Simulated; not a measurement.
# SiO2: band edges, effective masses and transport, part 3 of 4

Aim: where do the bands of SiO2 have their extrema, how heavy are electrons and holes, and what Seebeck coefficient follows?

DFT PBEsol, scalar-relativistic, plane waves, PAW; PAW set soft_1.

So far, gap on the ground-state mesh (eV): step 2 (a first look on a coarse mesh) 5.78; step 3 (relaxing cell and atoms, k-mesh 4×6×6, smearing width 0.02 eV) 5.70. The relaxed cell has a, b, c = 8.332, 8.832, 5.007 Å (conventional setting).

**4. Tighter thresholds**

The runs that follow take small differences, which need a base closer to rest than an ordinary relaxation gives.

File input.yaml:

```yaml
crystal:
  lattice:
    - [8.3321335288, 0.0, 0.0]
    - [0.0, 4.415977263, 2.5036501579]
    - [0.0, -4.415977263, 2.5036501579]
  atoms:
    - { symbol: Si, position: [0.9373437656, 0.6691778104, 0.3398751166] }
    - { symbol: Si, position: [0.4373437656, 0.3398751166, 0.6691778104] }
    - { symbol: Si, position: [0.5626562344, 0.6691778104, 0.3398751166] }
    - { symbol: Si, position: [0.0626562344, 0.3398751166, 0.6691778104] }
    - { symbol: O, position: [0.0, 0.6023417293, 0.6023417293] }
    - { symbol: O, position: [0.5417398466, 0.0313601837, 0.4638050966] }
    - { symbol: O, position: [0.25, 0.2628464544, 0.5780386624] }
    - { symbol: O, position: [0.4582601534, 0.4638050966, 0.0313601837] }
    - { symbol: O, position: [0.75, 0.5780386624, 0.2628464544] }
    - { symbol: O, position: [0.0417398466, 0.4638050966, 0.0313601837] }
    - { symbol: O, position: [0.5, 0.6023417293, 0.6023417293] }
    - { symbol: O, position: [0.9582601534, 0.0313601837, 0.4638050966] }
kpoints:
  mp_grid: { grid: [4, 6, 6] }
hamiltonian:
  xc: pbesol
  pseudopotentials: { kind: paw, paw: { folder: soft_1 }, xc_functional: pbe }
scf:
  occupations: { method: fixed }
output:
  forces: true
  stress: true
  eigenvalues: true
  write_density: true
  write_potential: true
  elf: true
  volumetric_format: npy
basis:
  ecutwfc: 600.0
relax:
  adjacent_minimum: "off"
  f_tol: 0.001
  max_steps: 60
  cell: { stress_tol: 0.01 }
```

Launch:

```bash
> dft run input.yaml --threads 8 --pin off --max-ram 16384MiB --backend cpu --events-out ev --progress --plain --runs-dir out
```

Numbers of over 12 decimals in the logs are rounded to 6 here.

Log:

```text
[...]
Crystal: 12 atoms, lattice volume = 184.241 Å³
Basis set: ecut = 600 eV, 6167 PW (Γ), exchange–correlation on 144×90×90 points (8 copies of the dense FFT grid, shifted against one another)
Bands: 44, of which v1, the nominal top of the filled ones, is band 32 counted from 1 (31 counted from 0)
Symmetry: 4 space group operations
[...]
k-points: 39 of 144 (time reversal used)
[...]
SCF iter   1: F=—  HF=-6992.666906 eV  |F-HF|=—  |Δ(HF+E_count)|=         —  Δρ=1.13e-1  dr2=2.17e1  ethr=3.10e-3  ⟨swp⟩=4.7  Hψ=7023  notcnv=0  defer=340
[...]
SCF iter   9: F=-6986.562008 eV  HF=-6986.562008 eV  |F-HF|=1.81e-8  |Δ(HF+E_count)|=   1.49e-6  Δρ=4.54e-6  dr2=2.92e-8  ethr=1.56e-10  ⟨swp⟩=23.0  Hψ=18200  notcnv=0
SCF 1 converged in 9 iterations: F = -6986.562008 eV  dr2 = 2.92e-8
[...]
relax step   1: F+E_penalty+E_count = -6986.56200843 eV  Δ(F+E_penalty+E_count) = +0.000e0 eV  max|allowed force component| = 1.638e-3 eV/Å  Δτ_max = 0.0000 Å  P = +0.000 GPa  Ω = 184.241 Å³  (9 SCF iters, dr2 threshold 1.00e-7 eV, accepted)
[...]
SCF iter   4: F=-6986.562009 eV  HF=-6986.562009 eV  |F-HF|=1.96e-10  |Δ(HF+E_count)|=   8.18e-9  Δρ=2.04e-7  dr2=6.69e-11  ethr=1.00e-12  ⟨swp⟩=7.1  Hψ=11573  notcnv=0
SCF 2 converged in 4 iterations: F = -6986.562009 eV  dr2 = 6.69e-11
relax step   2: F+E_penalty+E_count = -6986.56200858 eV  Δ(F+E_penalty+E_count) = -1.468e-7 eV  max|allowed force component| = 1.011e-3 eV/Å  Δτ_max = 0.0000 Å  P = +0.000 GPa  Ω = 184.241 Å³  energy of the carried Pulay correction = +2.062e-8 eV  (4 SCF iters, dr2 threshold 1.68e-10 eV, accepted)
Crystal: 12 atoms, lattice volume = 184.240 Å³
[...]
SCF iter   5: F=-6986.562009 eV  HF=-6986.562009 eV  |F-HF|=1.00e-11  |Δ(HF+E_count)|=  3.91e-11  Δρ=6.09e-8  dr2=9.12e-12  ethr=1.00e-12  ⟨swp⟩=10.2  Hψ=10968  notcnv=0
SCF 3 converged in 5 iterations: F = -6986.562009 eV  dr2 = 9.12e-12
relax step   3: F+E_penalty+E_count = -6986.56200885 eV  Δ(F+E_penalty+E_count) = -2.740e-7 eV  max|allowed force component| = 3.787e-4 eV/Å  Δτ_max = 0.0001 Å  P = +0.000 GPa  Ω = 184.240 Å³  energy of the carried Pulay correction = +1.521e-7 eV  (5 SCF iters, dr2 threshold 6.39e-11 eV, accepted)
[...]
SCF iter   5: F=-6986.562009 eV  HF=-6986.562009 eV  |F-HF|=1.82e-12  |Δ(HF+E_count)|=  1.64e-11  Δρ=4.54e-8  dr2=2.99e-12  ethr=1.00e-12  ⟨swp⟩=17.6  Hψ=13970  notcnv=0
SCF 4 converged in 5 iterations: F = -6986.562009 eV  dr2 = 2.99e-12
relax step   4: F+E_penalty+E_count = -6986.56200903 eV  Δ(F+E_penalty+E_count) = -1.785e-7 eV  max|allowed force component| = 3.780e-4 eV/Å  Δτ_max = 0.0000 Å  P = +0.000 GPa  Ω = 184.240 Å³  stress off target by 7.21e-4 GPa  SCF on the basis re-selected at this cell (its energy is not comparable with the rows above)  (5 SCF iters)
[...]
SCF converged after 5 iterations
Free energy (F): -6986.562009 eV
[...]
Internal energy: -6986.562009 eV  (E = F + TS)
E sigma→0 (E₀):  -6986.562009 eV
Fermi energy:    0.600721 eV
[...]
--- Forces (eV/Å), atoms counted from 1 ---
  atom   1  Si    -0.00024337     0.00004487    -0.00018790
  atom   2  Si    -0.00024337    -0.00004487    -0.00018790
  atom   3  Si     0.00024337     0.00004487    -0.00018790
  atom   4  Si     0.00024337    -0.00004487    -0.00018790
  atom   5  O      0.00000000     0.00000000     0.00037805
  atom   6  O      0.00004575     0.00004301    -0.00004760
  atom   7  O     -0.00000000    -0.00029576     0.00009309
  atom   8  O     -0.00004575    -0.00004301    -0.00004760
  atom   9  O     -0.00000000     0.00029576     0.00009309
  atom  10  O      0.00004575    -0.00004301    -0.00004760
  atom  11  O      0.00000000     0.00000000     0.00037805
  atom  12  O     -0.00004575     0.00004301    -0.00004760
  max |Σ_I F_I| component: 2.66e-7 eV/Å
--- Stress (GPa, compression-positive) ---
       -0.000292       0.000000      -0.000000
        0.000000       0.000721       0.000000
       -0.000000       0.000000      -0.000364
  P = ⅓ Tr σ = 0.0000 GPa (0.000 kbar)
--- Band table (eV; the first three rows and the last of 39) ---
  k-point 0: bands = [... 28 lower, -0.0827, 0.2655, 0.4960, 0.6007, 6.3003, 8.5131, 9.2925, 9.5149, ... 8 higher]
  k-point 1: bands = [... 28 lower, -0.0814, 0.2609, 0.4099, 0.5636, 6.6748, 8.8150, 9.3970, 9.5887, ... 8 higher]
  k-point 2: bands = [... 28 lower, -0.1021, 0.1898, 0.2007, 0.4893, 7.5928, 9.4657, 9.5808, 9.7450, ... 8 higher]
  k-point 38: bands = [... 28 lower, 0.0532, 0.0532, 0.3110, 0.3110, 8.8589, 8.8589, 9.3764, 9.3764, ... 8 higher]
--- Relaxed structure (3 steps of the walk, 3 accepted, 1 SCFs on fresh bases) ---
[...]
cell:  # Å, volume = 184.2399 Å³
    - [8.332115, 0, 0]
    - [0, 4.415859, 2.503705]
    - [0, -4.415859, 2.503705]
  atoms:
    - { symbol: Si, position: [0.937349, 0.669177, 0.339868] }
    - { symbol: Si, position: [0.437349, 0.339868, 0.669177] }
    - { symbol: Si, position: [0.562651, 0.669177, 0.339868] }
    - { symbol: Si, position: [0.062651, 0.339868, 0.669177] }
    - { symbol: O, position: [0, 0.602349, 0.602349] }
    - { symbol: O, position: [0.541742, 0.031363, 0.463798] }
    - { symbol: O, position: [0.25, 0.262845, 0.578051] }
    - { symbol: O, position: [0.458258, 0.463798, 0.031363] }
    - { symbol: O, position: [0.750000, 0.578051, 0.262845] }
    - { symbol: O, position: [0.041742, 0.463798, 0.031363] }
    - { symbol: O, position: [0.5, 0.602349, 0.602349] }
    - { symbol: O, position: [0.958258, 0.031363, 0.463798] }
```

Wall time 28 s (8 threads of Arm Neoverse V2, shared host); peak memory 1.1 GiB.

Little changed from the start: no atom moved by 0.005 Å and no cell edge by 0.1 %.

Numbers from this step:

```yaml
pressure: 2.18e-5 GPa
```

ELF in the bc plane of the conventional cell at fractional x = 0.042, with atoms of Si and O within 0.2 Å of it. It is the smooth field of the valence electrons, not physical close to the nuclei.

Ten even steps from '0' (0.00) to '9' (0.83), each cell a mean:
```
0001233214898996235765310
0025677523898995269999730
0036898632699973389789830
0026898731379851388579720
2125898620135410279998411
6532465310001100147886235
9962222210000000012342378
8983246664200001223222699
8983489998510013677632699
9952698799610015788851389
9721697589400014899851158
5301589997211213799741025
1000258974246642356420001
0000013432589983222211000
```
Columns run along b (8.8 Å), rows up along c (5.0 Å), edges of the conventional cell, whose origin can differ from the input's. Atoms in or near the plane, at fractional coordinates: Si at (0.66, 0.00), Si at (0.16, 0.50), O at (0.78, 0.75), O at (0.28, 0.25).

Valence density in the bc plane of the conventional cell at fractional x = 0.042, with atoms of Si and O within 0.2 Å of it. It is the smooth field of the valence electrons, not physical close to the nuclei.

Ten steps, logarithmic in the rise over the least value, from '0' (0.0 e/Å³) to '9' (7.4 e/Å³), each cell a mean:
```
0001122223478864234432100
0002344323478864346764200
0013455322357653357996310
0123565421234422258997410
1123555310011111246886321
3333444210000000124554323
6543233210000000012333345
8753234431000000122322468
8753456753100001234332368
7543468985200002455432246
4322469985210012456431124
1111357874211123455421011
0000135553233333344320000
0000123333356653223321000
```
Columns run along b (8.8 Å), rows up along c (5.0 Å), edges of the conventional cell, whose origin can differ from the input's. Atoms in or near the plane, at fractional coordinates: Si at (0.66, 0.00), Si at (0.16, 0.50), O at (0.78, 0.75), O at (0.28, 0.25).

Electrostatic potential energy in the bc plane of the conventional cell at fractional x = 0.042, with atoms of Si and O within 0.2 Å of it. With pseudopotentials it is smooth inside the atoms' cores, unlike the true potential.

Values in eV, 8 rows by 16 columns, each cell a mean:
```
  8   8   8   5  -1  -6  -2 -23 -32 -21 -28 -28 -11   3   8   8
  7   7   4  -3   2   3   5  -6 -12   0  -5 -16 -34 -22   6   8
  5  -1 -12 -11   1   6   8   8   8   7   6  -4 -28 -18   3   6
 -3 -19 -25 -29  -6   6   8   9   9   8   8   5  -2  -8  -2   0
-32 -21 -28 -28 -11   3   8   8   8   8   8   5  -1  -6  -2 -23
-12   0  -5 -16 -34 -22   6   8   7   7   4  -3   2   3   5  -6
  8   7   6  -4 -28 -18   3   6   5  -1 -12 -11   1   6   8   8
  9   8   8   5  -2  -8  -2   0  -3 -19 -25 -29  -6   6   8   9
```
Columns run along b (8.8 Å; values clipped at the 3rd and 97th percentile), rows up along c (5.0 Å), edges of the conventional cell, whose origin can differ from the input's. Atoms in or near the plane, at fractional coordinates: Si at (0.66, 0.00), Si at (0.16, 0.50), O at (0.78, 0.75), O at (0.28, 0.25).

**5. Band mesh and path**

A mesh of 6×10×10 points at fixed density shows where the extrema lie and feeds the interpolation.

File input.yaml:

```yaml
crystal:
  lattice:
    - [8.3321150503, 0.0, 0.0]
    - [0.0, 4.4158591346, 2.503704729]
    - [0.0, -4.4158591346, 2.503704729]
  atoms:
    - { symbol: Si, position: [0.9373488857, 0.6691765983, 0.3398684996] }
    - { symbol: Si, position: [0.4373488857, 0.3398684996, 0.6691765983] }
    - { symbol: Si, position: [0.5626511143, 0.6691765983, 0.3398684996] }
    - { symbol: Si, position: [0.0626511143, 0.3398684996, 0.6691765983] }
    - { symbol: O, position: [0.0, 0.6023488593, 0.6023488593] }
    - { symbol: O, position: [0.5417418945, 0.0313626782, 0.4637983089] }
    - { symbol: O, position: [0.25, 0.2628445502, 0.5780505512] }
    - { symbol: O, position: [0.4582581055, 0.4637983089, 0.0313626782] }
    - { symbol: O, position: [0.75, 0.5780505512, 0.2628445502] }
    - { symbol: O, position: [0.0417418945, 0.4637983089, 0.0313626782] }
    - { symbol: O, position: [0.5, 0.6023488593, 0.6023488593] }
    - { symbol: O, position: [0.9582581055, 0.0313626782, 0.4637983089] }
kpoints:
  mp_grid: { grid: [4, 6, 6] }
  band_path:
    path:
      - [[0.0, 0.0, 0.0], [0.0, -0.5, 0.5], [0.0, -0.66963336, 0.33036664]]
      - [[0.0, -0.33036664, -0.33036664], [0.0, 0.0, 0.0], [0.5, 0.0, 0.0], [0.5, -0.33036664, -0.33036664]]
      - [[0.5, -0.66963336, 0.33036664], [0.5, -0.5, 0.5], [0.0, -0.5, 0.5]]
      - [[0.0, 0.0, 0.0], [0.0, -0.5, 0.0], [0.5, -0.5, 0.0], [0.5, 0.0, 0.0], [0.5, -0.5, 0.5]]
    npoints: 8
hamiltonian:
  xc: pbesol
  pseudopotentials: { kind: paw, paw: { folder: soft_1 }, xc_functional: pbe }
scf:
  occupations: { method: gaussian, width: 0.01 }
  n_extra_bands: 18
output:
  eigenvalues: true
  boltztrap: { nscf_kmesh: [6, 10, 10] }
basis:
  ecutwfc: 600.0
checkpoint:
  read: start.run
  write: ck
  compress: false
  write_wavefunctions: false
  write_every: 100000
```

Log:

```text
Warning: checkpoint.read: basis.xc_grid differs: saved 2, current 1 (points along each axis for each point of the dense box; where the key is left out runs that use forces, runs that use the stress, dielectric runs by a finite field, finite-displacement phonons, runs of phonons.displacement_patterns under a GGA or a meta-GGA, phonons by method: dfpt, dielectric runs by the response, runs on support functions, runs on [...]
[...]
Crystal: 12 atoms, lattice volume = 184.240 Å³
Basis set: ecut = 600 eV, 6167 PW (Γ)
Bands: 50, of which v1, the nominal top of the filled ones, is band 32 counted from 1 (31 counted from 0)
Symmetry: 4 space group operations
[...]
k-points: 39 of 144 (time reversal used)
[...]
SCF iter   3: F=-6986.562287 eV  HF=-6986.562287 eV  |F-HF|=1.88e-9  |Δ(HF+E_count)|=  8.25e-10  Δρ=1.14e-6  dr2=1.41e-9  ethr=1.09e-11  ⟨swp⟩=1.0  Hψ=5059  notcnv=0
SCF 1 converged in 3 iterations: F = -6986.562287 eV  dr2 = 1.41e-9
[...]
NSCF: frozen V_eff on 92 k-points
[...]
SCF converged after 3 iterations
Free energy (F): -6986.562287 eV
[...]
Internal energy: -6986.562287 eV  (E = F + TS)
E sigma→0 (E₀):  -6986.562287 eV
Fermi energy:    3.450592 eV
[...]
--- Band table (eV; the first three rows and the last of 39) ---
  k-point 0: bands = [... 28 lower, -0.0827, 0.2655, 0.4960, 0.6008, 6.3004, 8.5131, 9.2927, 9.5149, ... 14 higher]
  k-point 1: bands = [... 28 lower, -0.0813, 0.2609, 0.4099, 0.5636, 6.6749, 8.8151, 9.3971, 9.5888, ... 14 higher]
  k-point 2: bands = [... 28 lower, -0.1021, 0.1898, 0.2008, 0.4894, 7.5929, 9.4657, 9.5809, 9.7451, ... 14 higher]
  k-point 38: bands = [... 28 lower, 0.0532, 0.0532, 0.3110, 0.3110, 8.8589, 8.8589, 9.3765, 9.3765, ... 14 higher]
```

It took 43 s on 8 threads; peak memory 1.6 GiB.

Numbers from this step:

- free energy: -6986.5623 eV

Electronic bands along the path, in eV, zero at the Fermi level of the run; v1 is the highest filled band, c1 the lowest empty one:

```csv
point,v4,v3,v2,v1,c1,c2,c3,c4
Γ,-3.53,-3.19,-2.96,-2.85,2.85,5.06,5.84,6.06
halfway,-3.64,-3.23,-3.15,-2.90,3.63,5.63,6.02,6.27
Y,-3.61,-3.52,-3.25,-2.91,5.05,5.59,6.25,6.27
halfway,-3.58,-3.44,-3.36,-2.97,5.26,5.71,6.30,6.42
F0,-3.57,-3.50,-3.49,-3.03,5.74,5.81,6.15,6.46
jump to Δ0,-3.57,-3.50,-3.49,-3.03,5.74,5.81,6.15,6.46
halfway,-3.48,-3.28,-3.25,-2.93,3.87,5.78,6.16,6.16
Γ,-3.53,-3.19,-2.96,-2.85,2.85,5.06,5.84,6.06
halfway,-3.44,-3.20,-2.96,-2.89,3.08,4.49,6.05,6.13
Z,-3.28,-3.28,-2.96,-2.96,3.69,3.69,6.16,6.16
halfway,-3.31,-3.31,-3.12,-3.12,4.53,4.53,6.33,6.33
B0,-3.39,-3.39,-3.29,-3.29,5.76,5.76,6.18,6.18
jump to G0,-3.39,-3.39,-3.29,-3.29,5.76,5.76,6.18,6.18
halfway,-3.38,-3.38,-3.21,-3.21,5.55,5.55,6.04,6.04
T,-3.40,-3.40,-3.14,-3.14,5.41,5.41,5.93,5.93
halfway,-3.51,-3.45,-3.23,-2.98,5.15,5.60,5.99,6.12
Y,-3.61,-3.52,-3.25,-2.91,5.05,5.59,6.25,6.27
jump to Γ,-3.53,-3.19,-2.96,-2.85,2.85,5.06,5.84,6.06
halfway,-3.53,-3.22,-3.13,-2.93,3.64,5.68,6.05,6.22
S,-3.62,-3.46,-3.30,-2.98,5.03,5.61,6.38,6.39
halfway,-3.58,-3.41,-3.28,-3.04,5.13,5.67,5.95,6.32
R,-3.46,-3.36,-3.21,-3.17,5.33,5.55,5.84,6.11
halfway,-3.35,-3.25,-3.11,-3.07,4.35,4.37,6.29,6.36
Z,-3.28,-3.28,-2.96,-2.96,3.69,3.69,6.16,6.16
halfway,-3.38,-3.38,-3.06,-3.06,4.35,4.35,6.26,6.26
T,-3.40,-3.40,-3.14,-3.14,5.41,5.41,5.93,5.93
```

On this path the gap is direct, 5.70 eV, with the valence top at Γ and the conduction bottom at Γ.

**6. Curvature at the band edges**

The curvature is taken from levels at small steps around each extremum, in 13 directions and at two step lengths.

input.yaml, the sections that differ from step 5:

```yaml
kpoints:
  mp_grid: { grid: [4, 6, 6] }
output:
  eigenvalues: true
  eigenstates:
    kpoints:
      - [0.0, 0.0, 0.0]
      - [0.010608778, 0.0, 0.0]
      - [0.0, 0.005622446, -0.005622446]
      - [0.0, 0.003187816, 0.003187816]
      - [0.007501539, 0.00397567, -0.00397567]
      - [0.007501539, -0.00397567, 0.00397567]
      - [0.007501539, 0.002254126, 0.002254126]
      - [0.007501539, -0.002254126, -0.002254126]
      [... 98 more points cut here ...]
# crystal, hamiltonian, scf, basis, checkpoint: as in step 5
```

Log:

```text
[...]
Crystal: 12 atoms, lattice volume = 184.240 Å³
Basis set: ecut = 600 eV, 6167 PW (Γ)
Bands: 50, of which v1, the nominal top of the filled ones, is band 32 counted from 1 (31 counted from 0)
Symmetry: 4 space group operations
[...]
k-points: 39 of 144 (time reversal used)
[...]
SCF iter   3: F=-6986.562287 eV  HF=-6986.562287 eV  |F-HF|=1.88e-9  |Δ(HF+E_count)|=  8.25e-10  Δρ=1.14e-6  dr2=1.41e-9  ethr=1.09e-11  ⟨swp⟩=1.0  Hψ=5059  notcnv=0
SCF 1 converged in 3 iterations: F = -6986.562287 eV  dr2 = 1.41e-9
[...]
SCF converged after 3 iterations
Free energy (F): -6986.562287 eV
[...]
Internal energy: -6986.562287 eV  (E = F + TS)
E sigma→0 (E₀):  -6986.562287 eV
Fermi energy:    3.450592 eV
[...]
--- Band table (eV; the first three rows and the last of 39) ---
  k-point 0: bands = [... 28 lower, -0.0827, 0.2655, 0.4960, 0.6008, 6.3004, 8.5131, 9.2927, 9.5149, ... 14 higher]
  k-point 1: bands = [... 28 lower, -0.0813, 0.2609, 0.4099, 0.5636, 6.6749, 8.8151, 9.3971, 9.5888, ... 14 higher]
  k-point 2: bands = [... 28 lower, -0.1021, 0.1898, 0.2008, 0.4894, 7.5929, 9.4657, 9.5809, 9.7451, ... 14 higher]
  k-point 38: bands = [... 28 lower, 0.0532, 0.0532, 0.3110, 0.3110, 8.8589, 8.8589, 9.3765, 9.3765, ... 14 higher]
```

Elapsed: 31 s, on 8 threads; peak memory 1.4 GiB.

Numbers from this step:

- gap: 5.700 eV
- least direct gap at the extrema: 5.700 eV

Principal masses from central differences at 0.008 and 0.03 1/Å; none where several bands meet, where no mass tensor could be fitted or where the gap at the point is too small for a parabola. Band extrema:

```csv
band,point,k1,k2,k3,valleys in the zone,degeneracy,E - E_VBM (eV),direct gap there (eV),m1 (m_e),m2 (m_e),m3 (m_e),DOS mass of one valley (m_e),conductivity mass (m_e),non-parabolicity (1/eV)
conduction,Γ,0,0,0,1,1,5.7,5.7,0.548,0.551,0.556,0.552,0.552,-
valence,Γ,0,0,0,1,1,0,5.7,2.76,5.4,6.9,4.69,4.34,-
```

Cartesian directions of the cell. Directional masses, by row:

```csv
band,point,branch from the edge,offset from the edge (eV),m along 100 (m_e),m along 010 (m_e),m along 001 (m_e),m along 110 (m_e),m along 101 (m_e),m along 011 (m_e),m along 111 (m_e)
conduction,Γ,1,0,0.551,0.548,0.556,0.55,0.554,0.552,0.552
valence,Γ,1,0,2.76,5.43,6.93,3.65,3.95,6.04,4.33
valence,Γ,2,0.1047,10.9,2.32,2.24,3.83,3.74,2.29,3.11
```

The band alignment (eV, zero at the valence-band maximum):

```csv
,energy (eV)
conduction Γ,5.70
valence Γ,0.00
valence Γ,-0.10
```

The refined gap is 5.700 eV, within a few meV of the value on the ground-state mesh.

[end of part 3 of 4]

[Launcher and loader lines and one remark on files are left out of these logs.]

[Logs are printed without paths, hosts, clocks, repeated set-up lines and the standing remarks that a program may print on its own settings, such as how far it seeks lower states.]

[Hosts, paths, dates, database ids (printed as entryN), source tags and the programs' standing remarks are cut or masked in the printed files.]
